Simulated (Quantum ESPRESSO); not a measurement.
**Collinear magnetic orders of Ba2IrO4 with Quantum ESPRESSO**

Does Ba2IrO4 prefer parallel or opposed moments, or none?

Program: Quantum ESPRESSO 7.5. Level of theory: PBE with U = 2 eV on Ir d (ortho-atomic projectors); plane waves with GBRV 1.5 PBE potentials, no spin-orbit coupling. Results are calculated unless marked as measured.

### Step 1. Starting point

It takes space group I4/mmm (No. 139, tetragonal). Conventional cell: a = 4.033 Å, b = 4.033 Å, c = 13.437 Å, α = 90.00°, β = 90.00°, γ = 90.00°. Ba has 9 O at 2.70 to 2.85 Å nearest. Nearest to Ir lie 6 O at 2.02 to 2.07 Å. O has 2 Ir at 2.02 Å and 4 Ba at 2.80 Å nearest. Nearest to O lie 1 Ir at 2.07 Å and 5 Ba at 2.70 to 2.85 Å. Farther neighbours and most contacts between anions are not listed.

The cell comes from Materials Project 2023-11-01, a database of computed structures, and need not be the stable phase.

### Step 2. Run 1 (ferro +)

The signs are those of the starting moments on the seeded atoms, the atoms that are given a moment.

pw.in

```
&CONTROL
  calculation = 'scf'
  prefix = 'pwscf'
  outdir = './tmp'
  pseudo_dir = './pseudo'
  disk_io = 'nowf'
/
&SYSTEM
  ibrav = 0
  celldm(1) = 8
  nat = 7
  ntyp = 3
  ecutwfc = 40
  ecutrho = 280
  nbnd = 41
  occupations = 'smearing'
  smearing = 'fd'
  degauss = 0.00367493
  nspin = 2
  starting_magnetization(1) = 0
  starting_magnetization(2) = 0.0667
  starting_magnetization(3) = 0
/
&ELECTRONS
  conv_thr = 1.4d-08
  electron_maxstep = 150
  mixing_beta = 0.3
/
ATOMIC_SPECIES
Ba    137.3270 ba_pbe_v1.uspp.F.UPF
Ir    192.2170 ir_pbe_v1.2.uspp.F.UPF
O      15.9990 o_pbe_v1.2.uspp.F.UPF
CELL_PARAMETERS alat
  -0.4763384572436    0.4763384572436    1.5869879011172
   0.4763384572436   -0.4763384572436    1.5869879011172
   0.4763384572436    0.4763384572436   -1.5869879011172
ATOMIC_POSITIONS crystal
Ba      0.3549068800    0.3549068800    0.0000000000
Ba      0.6450931200    0.6450931200    0.0000000000
Ir      0.0000000000    0.0000000000    0.0000000000
O       0.5000000000    0.0000000000    0.5000000000
O       0.1542058400    0.1542058400    0.0000000000
O       0.8457941600    0.8457941600    0.0000000000
O       0.0000000000    0.5000000000    0.5000000000
K_POINTS automatic
8 8 8 0 0 0
HUBBARD {ortho-atomic}
U Ir-5d 2.0000
```

Started as:

```console
$ OMP_NUM_THREADS=1 mpirun -n 4 pw.x -nk 4 -in pw.in > pw.out
```

The log of the run:

```text
Program PWSCF v.7.5 starts

     Message from routine setup:
     using ibrav=0 with symmetry is DISCOURAGED, use correct ibrav instead

     K-points division:     npool     =       4
     Subspace diagonalization in iterative solution of the eigenvalue problem:

     G-vector sticks info
     --------------------
     sticks:   dense  smooth     PW     G-vecs:    dense   smooth      PW
     Sum        3047    1735    615                58427    25255    5271

     Using Slab Decomposition

     bravais-lattice index     =            0
     lattice parameter (alat)  =       8.0000  a.u.
     unit-cell volume          =     737.4539 (a.u.)^3
     number of atoms/cell      =            7
     number of atomic types    =            3
     number of electrons       =        59.00
     number of Kohn-Sham states=           41
     kinetic-energy cutoff     =      40.0000  Ry
     charge density cutoff     =     280.0000  Ry
     scf convergence threshold =      1.4E-08
     mixing beta               =       0.3000
     number of iterations used =            8  plain     mixing
     Exchange-correlation= SLA  PW   PBE  PBE
                           (   1   4   3   4   0   0   0)
     Hubbard projectors: ortho-atomic
     Hubbard parameters of DFT+U (Dudarev formulation) in eV:
     U(Ir-5d) =  2.0000

     Internal variables: lda_plus_u =T, lda_plus_u_kind = 0

     Internal variables: orbital_resolved =F, hub_pot_fix =F, apply_U = F

     celldm(1)=   8.000000  celldm(2)=   0.000000  celldm(3)=   0.000000
     celldm(4)=   0.000000  celldm(5)=   0.000000  celldm(6)=   0.000000

     crystal axes: (cart. coord. in units of alat)
               a(1) = (  -0.476338   0.476338   1.586988 )
               a(2) = (   0.476338  -0.476338   1.586988 )
               a(3) = (   0.476338   0.476338  -1.586988 )

     reciprocal axes: (cart. coord. in units 2 pi/alat)
               b(1) = (  0.000000  1.049674  0.315062 )
               b(2) = (  1.049674  0.000000  0.315062 )
               b(3) = (  1.049674  1.049674  0.000000 )

     PseudoPot. # 1 for Ba read from file:
     ba_pbe_v1.uspp.F.UPF
     Pseudo is Ultrasoft + core correction, Zval = 10.0
     Generated by new atomic code, or converted to UPF format
     Using radial grid of  907 points,  7 beta functions with:
                l(1) =   0
                l(2) =   0
                l(3) =   1
                l(4) =   1
                l(5) =   2
                l(6) =   2
                l(7) =   3
     Q(r) pseudized with  6 coefficients,  rinner =    1.700   1.700   1.700
                                                       1.700   1.700   1.700
                                                       1.700

     PseudoPot. # 2 for Ir read from file:
     ir_pbe_v1.2.uspp.F.UPF
     Pseudo is Ultrasoft + core correction, Zval = 15.0
     Generated by new atomic code, or converted to UPF format
     Using radial grid of  983 points,  7 beta functions with:
                l(1) =   0
                l(2) =   0
                l(3) =   1
                l(4) =   1
                l(5) =   1
                l(6) =   2
                l(7) =   2
     Q(r) pseudized with  8 coefficients,  rinner =    1.400   1.400   1.400
                                                       1.400   1.400

     PseudoPot. # 3 for O  read from file:
     o_pbe_v1.2.uspp.F.UPF
     Pseudo is Ultrasoft + core correction, Zval =  6.0
     Generated by new atomic code, or converted to UPF format
     Using radial grid of  737 points,  5 beta functions with:
                l(1) =   0
                l(2) =   0
                l(3) =   1
                l(4) =   1
                l(5) =   2
     Q(r) pseudized with  8 coefficients,  rinner =    0.900   0.900   0.900
                                                       0.900   0.900

     atomic species   valence    mass     pseudopotential
     Ba               10.00   137.32700     Ba( 1.00)
     Ir               15.00   192.21700     Ir( 1.00)
     O                 6.00    15.99900     O ( 1.00)

     Starting magnetic structure
     atomic species   magnetization
     Ba              0.000
     Ir              0.067
     O               0.000

     16 Sym. Ops., with inversion, found

   Cartesian axes

     site n.     atom                  positions (alat units)
         1        Ba     tau(   1) = (  -0.0000000  -0.0000000   1.1264658  )
         2        Ba     tau(   2) = (  -0.0000000  -0.0000000   2.0475100  )
         3        Ir     tau(   3) = (   0.0000000   0.0000000   0.0000000  )
         4        O      tau(   4) = (   0.0000000   0.4763385   0.0000000  )
         5        O      tau(   5) = (   0.0000000   0.0000000   0.4894456  )
         6        O      tau(   6) = (   0.0000000   0.0000000   2.6845302  )
         7        O      tau(   7) = (   0.4763385   0.0000000   0.0000000  )

     number of k points=    59  Fermi-Dirac smearing, width (Ry)=  0.0037
                       cart. coord. in units 2pi/alat
        k(    1) = (   0.0000000   0.0000000   0.0000000), wk =   0.0019531
        k(    2) = (   0.1312092   0.1312092   0.0000000), wk =   0.0078125
        k(    3) = (   0.2624185   0.2624185   0.0000000), wk =   0.0078125
        k(    4) = (   0.3936277   0.3936277   0.0000000), wk =   0.0078125
        k(    5) = (  -0.5248369  -0.5248369   0.0000000), wk =   0.0039062
        [... 54 further k-points ...]

     Dense  grid:    58427 G-vectors     FFT dimensions: (  75,  75,  75)

     Smooth grid:    25255 G-vectors     FFT dimensions: (  60,  60,  60)

     Check: negative core charge=   -0.000001
     Generating pointlists ...
     new r_m :   0.2628 (alat units)  2.1022 (a.u.) for type    1
     new r_m :   0.1965 (alat units)  1.5719 (a.u.) for type    2
     new r_m :   0.1965 (alat units)  1.5719 (a.u.) for type    3

     Initial potential from superposition of free atoms

     starting charge      58.4700, renormalised to      59.0000

     negative rho (up, down):  2.906E-01 2.660E-01

     STARTING HUBBARD OCCUPATIONS:

     =================== HUBBARD OCCUPATIONS ===================
     ------------------------ ATOM    3 ------------------------
     Tr[ns(  3)] (up, down, total) =   5.00000  3.50000  8.50000
     Atomic magnetic moment for atom   3 =   1.50000
     [... lines left out ...]
     Number of occupied Hubbard levels =    8.5000

     Atomic wfc used for Hubbard projectors are orthogonalized

     Starting wfcs are   54 randomized atomic wfcs

     Self-consistent Calculation

     iteration #  1     ecut=    40.00 Ry     beta= 0.30
     Davidson diagonalization with overlap
     ethr =  1.00E-02,  avg # of iterations =  2.0

     =================== HUBBARD OCCUPATIONS ===================
     ------------------------ ATOM    3 ------------------------
     Tr[ns(  3)] (up, down, total) =   3.32903  2.38209  5.71112
     Atomic magnetic moment for atom   3 =   0.94693
     [... lines left out ...]
     Number of occupied Hubbard levels =    5.7111

     negative rho (up, down):  2.726E-01 2.465E-01

     total energy              =    -451.09128789 Ry
     estimated scf accuracy    <       3.59504355 Ry

     total magnetization       =     1.01 Bohr mag/cell
     absolute magnetization    =     1.14 Bohr mag/cell

     iteration #  2     ecut=    40.00 Ry     beta= 0.30
     Davidson diagonalization with overlap
     ethr =  6.09E-03,  avg # of iterations =  2.0

     negative rho (up, down):  2.689E-01 2.441E-01

     total energy              =    -451.76527273 Ry
     estimated scf accuracy    <       0.23055446 Ry

     total magnetization       =     0.87 Bohr mag/cell
     absolute magnetization    =     0.95 Bohr mag/cell

     iteration #  3     ecut=    40.00 Ry     beta= 0.30
     Davidson diagonalization with overlap
     ethr =  3.91E-04,  avg # of iterations =  2.4

     negative rho (up, down):  2.653E-01 2.409E-01

     total energy              =    -451.79318853 Ry
     estimated scf accuracy    <       0.06918763 Ry

     total magnetization       =     0.95 Bohr mag/cell
     absolute magnetization    =     1.03 Bohr mag/cell

     [... further iterations left out ...]

     iteration # 19     ecut=    40.00 Ry     beta= 0.30
     Davidson diagonalization with overlap
     ethr =  7.67E-10,  avg # of iterations =  2.0

     negative rho (up, down):  2.530E-01 2.402E-01

     total energy              =    -451.80306405 Ry
     estimated scf accuracy    <       0.00000041 Ry

     total magnetization       =     0.56 Bohr mag/cell
     absolute magnetization    =     0.60 Bohr mag/cell

     iteration # 20     ecut=    40.00 Ry     beta= 0.30
     Davidson diagonalization with overlap
     ethr =  6.98E-10,  avg # of iterations =  2.0

     negative rho (up, down):  2.530E-01 2.401E-01

     total energy              =    -451.80306456 Ry
     estimated scf accuracy    <       0.00000011 Ry

     total magnetization       =     0.56 Bohr mag/cell
     absolute magnetization    =     0.61 Bohr mag/cell

     iteration # 21     ecut=    40.00 Ry     beta= 0.30
     Davidson diagonalization with overlap
     ethr =  1.95E-10,  avg # of iterations =  2.0

     negative rho (up, down):  2.530E-01 2.401E-01

     total energy              =    -451.80306463 Ry
     estimated scf accuracy    <       0.00000002 Ry

     total magnetization       =     0.56 Bohr mag/cell
     absolute magnetization    =     0.61 Bohr mag/cell

     iteration # 22     ecut=    40.00 Ry     beta= 0.30
     Davidson diagonalization with overlap
     ethr =  4.21E-11,  avg # of iterations =  2.5

     negative rho (up, down):  2.530E-01 2.401E-01

     Magnetic moment per site  (integrated on atomic sphere of radius R)
     atom   1 (R=0.263)  charge=  6.4993  magn=  0.0029
     atom   2 (R=0.263)  charge=  6.4993  magn=  0.0029
     atom   3 (R=0.196)  charge=  9.8523  magn=  0.2448
     atom   4 (R=0.196)  charge=  5.5393  magn=  0.0821
     atom   5 (R=0.196)  charge=  5.4499  magn=  0.0179
     atom   6 (R=0.196)  charge=  5.4499  magn=  0.0179
     atom   7 (R=0.196)  charge=  5.5393  magn=  0.0821

     End of self-consistent calculation

     =================== HUBBARD OCCUPATIONS ===================
     ------------------------ ATOM    3 ------------------------
     Tr[ns(  3)] (up, down, total) =   3.74206  3.43901  7.18107
     Atomic magnetic moment for atom   3 =   0.30305
     [... lines left out ...]
     Number of occupied Hubbard levels =    7.1811

     Number of k-points >= 100: set verbosity='high' to print the bands.

     the Fermi energy is    11.5362 ev

!    total energy              =    -451.80306468 Ry
     estimated scf accuracy    <          4.8E-09 Ry
     smearing contrib. (-TS)   =      -0.00193002 Ry
     internal energy E=F+TS    =    -451.80113466 Ry

     The total energy is F=E-TS. E is the sum of the following terms:
     one-electron contribution =    -140.62152882 Ry
     hartree contribution      =     108.86816604 Ry
     xc contribution           =    -135.31071354 Ry
     ewald contribution        =    -284.84516423 Ry
     Hubbard energy            =       0.10810589 Ry

     total magnetization       =     0.56 Bohr mag/cell
     absolute magnetization    =     0.61 Bohr mag/cell

     convergence has been achieved in  22 iterations

=------------------------------------------------------------------------------=
   JOB DONE.
=------------------------------------------------------------------------------=
```

Run time: 3.2 min. Hardware: 4 MPI ranks of Intel Xeon 6975P-C (Granite Rapids), shared host; peak memory 1.2 GiB.

Spin moment in the atom's sphere by atom:

| atom | spin moment in the atom's sphere (μB) |
| --- | --- |
| Ba1 | 0.003 |
| Ba2 | 0.003 |
| Ir3 | 0.245 |
| O4 | 0.082 |
| O5 | 0.018 |
| O6 | 0.018 |
| O7 | 0.082 |

Numbers from this step:

```yaml
smearing_term_ts: 0.02626 eV
magnetization: 0.561 μB
absolute_magnetization: 0.61 μB
final_state: ferromagnetic
```

(Part 1 of 3 ends here.)

[Logs and program files are shortened in this print: banners, set-up blocks, solver, clock and traceback lines can be left out without a mark of their own.]

[Logs are printed without paths, hosts, clocks, repeated set-up lines and the standing remarks that a program may print on its own settings, such as how far it seeks lower states.]

[Hosts, paths, dates, database ids (printed as entryN), source tags and the programs' standing remarks are cut or masked in the printed files.]

[Where a cell is said to come from a database of computed structures, the database is the Materials Project.]
